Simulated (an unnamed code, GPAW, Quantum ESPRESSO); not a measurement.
# Monolayer T-PbI2: surface electronic structure, part 7 of 8

How far below the vacuum do the levels of monolayer T-PbI2 lie, and where along the normal do they sit?

unnamed code, Quantum ESPRESSO 7.5 and GPAW 26.7.0; DFT, PBE, plane-wave PAW, default files, scalar-relativistic (the session's first sound run).

So far, ionisation potential, upper face (eV): step 3 (relaxing the atoms, PBE) 6.35; step 4 (layer-resolved bands, DOS and potential, PBE) 6.33; step 5 (with spin–orbit coupling, PBE spin-orbit) 6.19; step 7 (Quantum ESPRESSO: planar potential) 6.34; step 10 (GPAW, plane waves, PBE, GPAW) 6.33.

**11. GPAW with atomic orbitals**

This step: DFT, PBE, PAW datasets of GPAW, numerical atomic orbitals (LCAO), scalar-relativistic (GPAW 26.7.0).

An atomic-orbital basis pays off in large cells; this run shows what it costs in accuracy.

Contents of run.py:

```python
import json
import numpy as np
from ase import Atoms
from ase.parallel import paropen
from gpaw import GPAW, PW, FermiDirac, Mixer, MixerDif, setup_paths

atoms = Atoms(['I', 'Pb', 'I'],
              cell=[[4.555, 0.0, 0.0], [-2.2775, 3.944746, 0.0], [0.0, 0.0, 18.69781]],
              scaled_positions=[[0.333333, 0.666667, 0.601803], [-0.0, -0.0, 0.5], [0.666667, 0.333333, 0.398197]],
              pbc=(True, True, True))
params = dict(mode='lcao',
              xc='PBE',
              kpts={'size': (6, 6, 1), 'gamma': True},
              occupations=FermiDirac(0.02),
              nbands=-9,
              maxiter=200,
              txt='gs.txt',
              basis='dzp',
              h=0.2,
              mixer=Mixer(0.05, 8, 80))
atoms.calc = calc = GPAW(**params)
atoms.get_potential_energy()
ef = calc.get_fermi_level()
nk, ns = len(calc.get_ibz_k_points()), calc.get_number_of_spins()
out = dict(free=atoms.get_potential_energy(force_consistent=True), ef=ef, nel=calc.get_number_of_electrons(), cell=atoms.cell[:], frac=atoms.get_scaled_positions(wrap=False),
           eig=[[calc.get_eigenvalues(k, s) for k in range(nk)] for s in range(ns)], forces=atoms.get_forces(apply_constraint=False))
out['v'] = calc.get_electrostatic_potential().mean(axis=(0, 1))
out['site_potential'] = calc.get_atomic_electrostatic_potentials()
dos = calc.dos(shift_fermi_level=False)
e = ef + np.arange(-30, 12, 0.05)
out['e'], out['dos'] = e - ef, dos.raw_dos(e, width=0.12)
kpts = [[0.333333, 0.333333, 0.0], [0.316667, 0.316667, 0.0], [0.3, 0.3, 0.0], [0.283333, 0.283333, 0.0], ..., [0.35, 0.3, 0.0]]  # list cut here
bands = calc.fixed_density(kpts=kpts, symmetry='off', txt='bands.txt')
out['band_e'] = [[bands.get_eigenvalues(k, s) for k in range(len(kpts))] for s in range(ns)]
bands.write('bands.gpw', mode='all')
with paropen('out.json', 'w') as f:
    json.dump(out, f, default=lambda a: a.tolist())
```

Launch:

```bash
> OMP_NUM_THREADS=1 mpirun -n 4 gpaw python run.py > run.log
```

Numbers of over 12 decimals in the logs are rounded to 6 here.

Log:

```text
__  _  _
 | _ |_)|_||  |
 |__||  | ||/\| - 26.7.0

units:  Angstrom and eV
cores:  4
OpenMP: True

Versions:

Paths:

Git-hashes:

OMP_NUM_THREADS: 1

Environment variables:
  GPAW_CPUPY:          False
  GPAW_DEBUG:          False
  GPAW_MPI_BACKEND:    cgpaw
  GPAW_MPI_OPTIONS:    None
  GPAW_NO_C_EXTENSION: False
  GPAW_NO_GPU_MPI:     False
  GPAW_TRACE:          False
  GPAW_USE_GPUS:       False

Input parameters:
  mode=LCAO(),
  basis={'default': 'dzp'},
  h=0.2,
  kpts=MonkhorstPack(size=(6, 6, 1), gamma=True),
  maxiter=200,
  mixer=Pulay(name='pulay', nmaxold=8, beta=0.05, weight=80, sigma=0.015, g_ss=None),
  nbands=-9,
  occupations=Occupations(name='fermi-dirac', width=0.02, fixmagmom=False),
  xc=XC(name='PBE')

         I

       Pb
             I

Atoms  # Å, Bohr magnetons
|   | symbol |         x |        y |         z |    initial magnetic moments |
|---|--------|-----------|----------|-----------|-----------------------------|
| 0 |      I | -0.000002 | 2.629832 | 11.252398 | ( 0.0000,  0.0000,  0.0000) |
| 1 |     Pb |  0.000000 | 0.000000 |  9.348905 | ( 0.0000,  0.0000,  0.0000) |
| 2 |      I |  2.277502 | 1.314914 |  7.445412 | ( 0.0000,  0.0000,  0.0000) |

Unit cell  # Å
| periodic |         x |        y |         z |   lengths |     angles |
|----------|-----------|----------|-----------|-----------|------------|
|      yes |  4.555000 | 0.000000 |  0.000000 |  4.555000 |  90.000000 |
|      yes | -2.277500 | 3.944746 |  0.000000 |  4.555000 |  90.000000 |
|      yes |  0.000000 | 0.000000 | 18.697810 | 18.697810 | 119.999998 |

Number of symmetries: 2
Symmetry operations  # r_c * U_cc + t_c -> r_c
|   | kind |            matrix            |
|---|------|------------------------------|
| 0 |  E   |  1, 0, 0,  0, 1, 0,  0, 0, 1 |
| 1 |  i   | -1, 0, 0,  0,-1, 0,  0, 0,-1 |

BZ-sampling:
  Number of BZ points: 36
  Number of IBZ points: 20

  Monkhorst-Pack size: [6, 6, 1]
  Monkhorst-Pack shift: [0.083333, 0.083333, 0.0]

K-points  # in reciprocal-cell coordinates
|     |                                coordinates |     weight |
|-----|--------------------------------------------|------------|
|   0 | (  0.00000000,   0.00000000,   0.00000000) | 0.02777778 |
|   1 | (  0.00000000,   0.16666667,   0.00000000) | 0.05555556 |
|   2 | (  0.00000000,   0.33333333,   0.00000000) | 0.05555556 |
|   3 | (  0.00000000,   0.50000000,   0.00000000) | 0.02777778 |
|   4 | (  0.16666667,  -0.33333333,   0.00000000) | 0.05555556 |
|   5 | (  0.16666667,  -0.16666667,   0.00000000) | 0.05555556 |
|   6 | (  0.16666667,   0.00000000,   0.00000000) | 0.05555556 |
|   7 | (  0.16666667,   0.16666667,   0.00000000) | 0.05555556 |
|   8 | (  0.16666667,   0.33333333,   0.00000000) | 0.05555556 |
|   9 | (  0.16666667,   0.50000000,   0.00000000) | 0.05555556 |
| ... |                                            |            |
|  19 | (  0.50000000,   0.50000000,   0.00000000) | 0.02777778 |

basis functions: 49
Spin-components: 1 (collinear spins)
Bands:           23
Projectors:      16
Spin-degeneracy: 2
Datatype:        <class 'complex'>

  Storage: CPU
  Wave functions: 360_640 bytes (90_160 per core)

Parallelization:
  kpt:    4
  domain: 1
  band:   1

Density:
  Valence electrons: 28.0
  Components: 1
  Grid points: [20 20 92]
  Charge: 0.0  # |e|

Potential:
  Grid points: [20 20 92]

species:
  I:
    name:    Iodine
    Z:       53.0
    valence: 7
    core:    46
    charge:  0.0  # [|e|]
    file:    I.PBE.gz
    compensation charges:
      type: gauss
      rc: 0.37  # [Å]
      lmax: 2
    cutoffs:
      filter: 2.06  # [Å]
      core: 2.90  # [Å]
    projectors
    | kind |    occ | energy [eV] | rcut [Å] |
    |------|--------|-------------|----------|
    |   5s |  2.000 |     -17.382 |    1.164 |
    |   5p |  5.000 |      -7.088 |    1.164 |
    |    s |        |       9.829 |    1.164 |
    |    p |        |      20.123 |    1.164 |
    |    d |        |       0.000 |    1.164 |

    LCAO basis set for I:
      Name: dzp
      File: I.dzp.basis.gz
      Number of radial functions: 5
      Number of spherical harmonics: 13
        l=0, rc=5.8750 Bohr: 5s-sz confined orbital
        l=1, rc=7.5156 Bohr: 5p-sz confined orbital
        l=0, rc=3.3125 Bohr: 5s-dz split-valence wave
        l=1, rc=4.3750 Bohr: 5p-dz split-valence wave
        l=2, rc=7.5156 Bohr: d-type Gaussian polarization
      Number of RI-basis functions 0

  Pb:
    name:    Lead
    Z:       82.0
    valence: 14
    core:    68
    charge:  0.0  # [|e|]
    file:    Pb.PBE.gz
    compensation charges:
      type: gauss
      rc: 0.38  # [Å]
      lmax: 2
    cutoffs:
      filter: 2.36  # [Å]
      core: 2.43  # [Å]
    projectors
    | kind |    occ | energy [eV] | rcut [Å] |
    |------|--------|-------------|----------|
    |   6s |  2.000 |     -11.969 |    1.259 |
    |   6p |  2.000 |      -3.506 |    1.275 |
    |   5d | 10.000 |     -21.211 |    1.217 |
    |    s |        |      15.243 |    1.259 |
    |    p |        |      23.705 |    1.275 |
    |    d |        |       6.001 |    1.217 |

    LCAO basis set for Pb:
      Name: dzp
      File: Pb.dzp.basis.gz
      Number of radial functions: 7
      Number of spherical harmonics: 23
        l=0, rc=6.8438 Bohr: 6s-sz confined orbital
        l=1, rc=9.8125 Bohr: 6p-sz confined orbital
        l=2, rc=4.5156 Bohr: 5d-sz confined orbital
        l=0, rc=3.9062 Bohr: 6s-dz split-valence wave
        l=1, rc=5.8750 Bohr: 6p-dz split-valence wave
        l=2, rc=2.7969 Bohr: 5d-dz split-valence wave
        l=2, rc=9.8125 Bohr: d-type Gaussian polarization
      Number of RI-basis functions 0

Reference energy: -954356.054697  # eV

eigensolver:
  <gpaw.new.lcao.eigensolver.LCAOEigensolver object at 0xcde30622a20>
density mixing:
  Pulay-Mixer
  Linear mixing parameters: 0.05
  Old densities: 8
  Fourier metric: weight=80, sigma=0.015

occupation numbers:
  Fermi-Dirac:
    width: 0.0200  # eV

FastPoissonSolver using
    Stencil: 8*3+1=25 point O(h^6) finite-difference Laplacian
    FFT axes: [np.int64(0), np.int64(1), np.int64(2)]
    FST axes: []

xc functional:
  name: PBE with 2 nearest neighbor stencil
interpolation: tri-quintic # 5. degree polynomial

         I

       Pb
             I

Atoms  # Å, Bohr magnetons
|   | symbol |         x |        y |         z |    initial magnetic moments |
|---|--------|-----------|----------|-----------|-----------------------------|
| 0 |      I | -0.000002 | 2.629832 | 11.252398 | ( 0.0000,  0.0000,  0.0000) |
| 1 |     Pb |  0.000000 | 0.000000 |  9.348905 | ( 0.0000,  0.0000,  0.0000) |
| 2 |      I |  2.277502 | 1.314914 |  7.445412 | ( 0.0000,  0.0000,  0.0000) |

Unit cell  # Å
| periodic |         x |        y |         z |   lengths |     angles |
|----------|-----------|----------|-----------|-----------|------------|
|      yes |  4.555000 | 0.000000 |  0.000000 |  4.555000 |  90.000000 |
|      yes | -2.277500 | 3.944746 |  0.000000 |  4.555000 |  90.000000 |
|      yes |  0.000000 | 0.000000 | 18.697810 | 18.697810 | 119.999998 |

Number of symmetries: 2
Symmetry operations  # r_c * U_cc + t_c -> r_c
|   | kind |            matrix            |
|---|------|------------------------------|
| 0 |  E   |  1, 0, 0,  0, 1, 0,  0, 0, 1 |
| 1 |  i   | -1, 0, 0,  0,-1, 0,  0, 0,-1 |

BZ-sampling:
  Number of BZ points: 36
  Number of IBZ points: 20

  Monkhorst-Pack size: [6, 6, 1]
  Monkhorst-Pack shift: [0.083333, 0.083333, 0.0]

K-points  # in reciprocal-cell coordinates
|     |                                coordinates |     weight |
|-----|--------------------------------------------|------------|
|   0 | (  0.00000000,   0.00000000,   0.00000000) | 0.02777778 |
|   1 | (  0.00000000,   0.16666667,   0.00000000) | 0.05555556 |
|   2 | (  0.00000000,   0.33333333,   0.00000000) | 0.05555556 |
|   3 | (  0.00000000,   0.50000000,   0.00000000) | 0.02777778 |
|   4 | (  0.16666667,  -0.33333333,   0.00000000) | 0.05555556 |
|   5 | (  0.16666667,  -0.16666667,   0.00000000) | 0.05555556 |
|   6 | (  0.16666667,   0.00000000,   0.00000000) | 0.05555556 |
|   7 | (  0.16666667,   0.16666667,   0.00000000) | 0.05555556 |
|   8 | (  0.16666667,   0.33333333,   0.00000000) | 0.05555556 |
|   9 | (  0.16666667,   0.50000000,   0.00000000) | 0.05555556 |
| ... |                                            |            |
|  19 | (  0.50000000,   0.50000000,   0.00000000) | 0.02777778 |

basis functions: 49
Spin-components: 1 (collinear spins)
Bands:           23
Projectors:      16
Spin-degeneracy: 2
Datatype:        <class 'complex'>

  Storage: CPU
  Wave functions: 360_640 bytes (90_160 per core)

Parallelization:
  kpt:    4
  domain: 1
  band:   1

Density:
  Valence electrons: 28.0
  Components: 1
  Grid points: [20 20 92]
  Charge: 0.0  # |e|

Potential:
  Grid points: [20 20 92]

species:
  I:
    name:    Iodine
    Z:       53.0
    valence: 7
    core:    46
    charge:  0.0  # [|e|]
    file:    I.PBE.gz
    compensation charges:
      type: gauss
      rc: 0.37  # [Å]
      lmax: 2
    cutoffs:
      filter: 2.06  # [Å]
      core: 2.90  # [Å]
    projectors
    | kind |    occ | energy [eV] | rcut [Å] |
    |------|--------|-------------|----------|
    |   5s |  2.000 |     -17.382 |    1.164 |
    |   5p |  5.000 |      -7.088 |    1.164 |
    |    s |        |       9.829 |    1.164 |
    |    p |        |      20.123 |    1.164 |
    |    d |        |       0.000 |    1.164 |

    LCAO basis set for I:
      Name: dzp
      File: I.dzp.basis.gz
      Number of radial functions: 5
      Number of spherical harmonics: 13
        l=0, rc=5.8750 Bohr: 5s-sz confined orbital
        l=1, rc=7.5156 Bohr: 5p-sz confined orbital
        l=0, rc=3.3125 Bohr: 5s-dz split-valence wave
        l=1, rc=4.3750 Bohr: 5p-dz split-valence wave
        l=2, rc=7.5156 Bohr: d-type Gaussian polarization
      Number of RI-basis functions 0

  Pb:
    name:    Lead
    Z:       82.0
    valence: 14
    core:    68
    charge:  0.0  # [|e|]
    file:    Pb.PBE.gz
    compensation charges:
      type: gauss
      rc: 0.38  # [Å]
      lmax: 2
    cutoffs:
      filter: 2.36  # [Å]
      core: 2.43  # [Å]
    projectors
    | kind |    occ | energy [eV] | rcut [Å] |
    |------|--------|-------------|----------|
    |   6s |  2.000 |     -11.969 |    1.259 |
    |   6p |  2.000 |      -3.506 |    1.275 |
    |   5d | 10.000 |     -21.211 |    1.217 |
    |    s |        |      15.243 |    1.259 |
    |    p |        |      23.705 |    1.275 |
    |    d |        |       6.001 |    1.217 |

    LCAO basis set for Pb:
      Name: dzp
      File: Pb.dzp.basis.gz
      Number of radial functions: 7
      Number of spherical harmonics: 23
        l=0, rc=6.8438 Bohr: 6s-sz confined orbital
        l=1, rc=9.8125 Bohr: 6p-sz confined orbital
        l=2, rc=4.5156 Bohr: 5d-sz confined orbital
        l=0, rc=3.9062 Bohr: 6s-dz split-valence wave
        l=1, rc=5.8750 Bohr: 6p-dz split-valence wave
        l=2, rc=2.7969 Bohr: 5d-dz split-valence wave
        l=2, rc=9.8125 Bohr: d-type Gaussian polarization
      Number of RI-basis functions 0

Reference energy: -954356.054697  # eV

eigensolver:
  <gpaw.new.lcao.eigensolver.LCAOEigensolver object at 0xcde306deb70>
density mixing:
  Pulay-Mixer
  Linear mixing parameters: 0.05
  Old densities: 8
  Fourier metric: weight=80, sigma=0.015

occupation numbers:
  Fermi-Dirac:
    width: 0.0200  # eV

FastPoissonSolver using
    Stencil: 8*3+1=25 point O(h^6) finite-difference Laplacian
    FFT axes: [np.int64(0), np.int64(1), np.int64(2)]
    FST axes: []

xc functional:
  name: PBE with 2 nearest neighbor stencil
interpolation: tri-quintic # 5. degree polynomial

convergence criteria:
- Maximum [total energy] change in last 3 cyles: 0.0005 eV / valence electron
- Maximum integral of absolute [dens]ity change: 0.0001 electrons / valence electron
- Maximum integral of absolute [eigenst]ate change: 4e-08 eV^2 / valence electron
maximum number of iterations: 200

SCF iterations
|iter     |      energy | eigst |  dens |
|---------|-------------|-------|-------|
|iter:   1|   -7.926136 |      c|       |
|iter:   2|   -7.889625 |      c| -1.46 |
|iter:   3|   -7.779919 |      c| -1.49 |
|iter:   4|   -7.775834 |      c| -1.76 |
|iter:   5|   -7.765646 |      c| -2.02 |
|iter:   6|   -7.763113c|      c| -2.26 |
|iter:   7|   -7.763090c|      c| -3.21 |
|iter:   8|   -7.763068c|      c| -3.43 |
|iter:   9|   -7.763066c|      c| -3.80 |
|iter:  10|   -7.763065c|      c| -4.07c|

Converged in 10 steps
Energy contributions relative to reference atoms: (reference = -954356.054697)

Energy contributions:
  Kinetic:          28.177675
  Coulomb:         -27.497199
  Zero:              0.123131
  External:          0.000000
  Xc:               -8.566671
  Entropy:          -0.000000
  Spinorbit:         0.000000
  ----------------------------
  Free energy:      -7.763065
  Extrapolated:     -7.763065

dipole moment: (-9.664486, -16.739382, -0.000000)  # |e|*Ang

Fermi level: -1.068
Eigenvalues  # (at kpt = [0.000, 0.000, 0.000])
| band index |      eig [eV] | occ [0-2] |
|------------|---------------|-----------|
|          0 |       -18.911 |     2.000 |
|        ... |               |           |
|          6 |       -14.141 |     2.000 |
|          7 |        -9.508 |     2.000 |
|          8 |        -3.969 |     2.000 |
|          9 |        -3.626 |     2.000 |
|         10 |        -3.626 |     2.000 |
|         11 |        -3.415 |     2.000 |
|         12 |        -3.414 |     2.000 |
|         13 |        -3.181 |     2.000 |
|         14 |        -0.214 |     0.000 |
|         15 |         0.636 |     0.000 |
|         16 |         0.636 |     0.000 |
|         17 |         7.370 |     0.000 |
|         18 |         8.306 |     0.000 |
|         19 |         9.002 |     0.000 |
|         20 |         9.003 |     0.000 |
|         21 |         9.167 |     0.000 |
|         22 |         9.167 |     0.000 |

Gap: 2.670 eV
Transition (v -> c):
  (s=0, k=5, n=13, [0.17, -0.17, 0.00]) -> (s=0, k=0, n=14, [0.00, 0.00, 0.00])
Direct/indirect transitions are different
Direct gap: 2.968 eV
Transition at: (s=0, k=0, n=13, [0.00, 0.00, 0.00])

Forces  # eV/Ang
|        x |        y |        z |
|----------|----------|----------|
|  0.00018 | -0.00010 |  0.13674 |  # I    0
|  0.00000 |  0.00000 |  0.00000 |  # Pb   1
| -0.00018 |  0.00010 | -0.13674 |  # I    2


Max RSS: 284.211  # MiB
```

Numbers from this step:

* free energy: -7.763 eV
* Fermi energy: -1.068 eV
* gap on the k-mesh: 2.670 eV
* ionisation potential, upper face: 6.090 eV
* upper vacuum level less the lowest empty level (Kohn–Sham affinity): 3.436 eV
* ionisation potential, lower face: 6.090 eV
* gap on the path: 2.654 eV

A(k,E), total over k along the path and E. Zero: valence-band maximum.

Ten even steps from '_' (0.01 eV⁻¹) to '@' (5.86 eV⁻¹), each cell a mean:
```
________....--==++==++++++++++==::::::::::::::::--::..______
________________..::--......----::....______________________
______________________::::::________________________________
____________________________________________________________
____________________________________________________________
____________________________________________________________
____________________________________________________________
____________________________________________________________
::::::::----------------::------------....__________..::::::
........::::::::==++**%%@@%%++==------==++++++++==--::......
++++++====++++++++**%%%%##%%@@%%**==============++++++++++++
____....::------++++--......::====++++==--::::::......______
__..::--::::==++--______________::::::----====++++++==::..__
****====++++--____________________..::::..________..::==****
------::..____________________________..::::::::::::::------
____________________________________________......__________
____________________________________________________________
____________________________________________________________
____________________________________________________________
____________________________________________________________
____________________________________________________________
____________________________________________________________
```
Columns: k along the path (Å⁻¹) from 0 to 2.18; rows upwards: E (eV) from -5.88 to 3.58.

[end of part 7 of 8]

[Logs are printed without paths, hosts, clocks, repeated set-up lines and the standing remarks that a program may print on its own settings, such as how far it seeks lower states.]

[Hosts, paths, dates, database ids (printed as entryN), source tags and the programs' standing remarks are cut or masked in the printed files.]

[Maps of the electrostatic potential energy from the unnamed code leave out the sawtooth potential of an applied field or a dipole correction, so their vacuum need not be flat; work functions include it.]
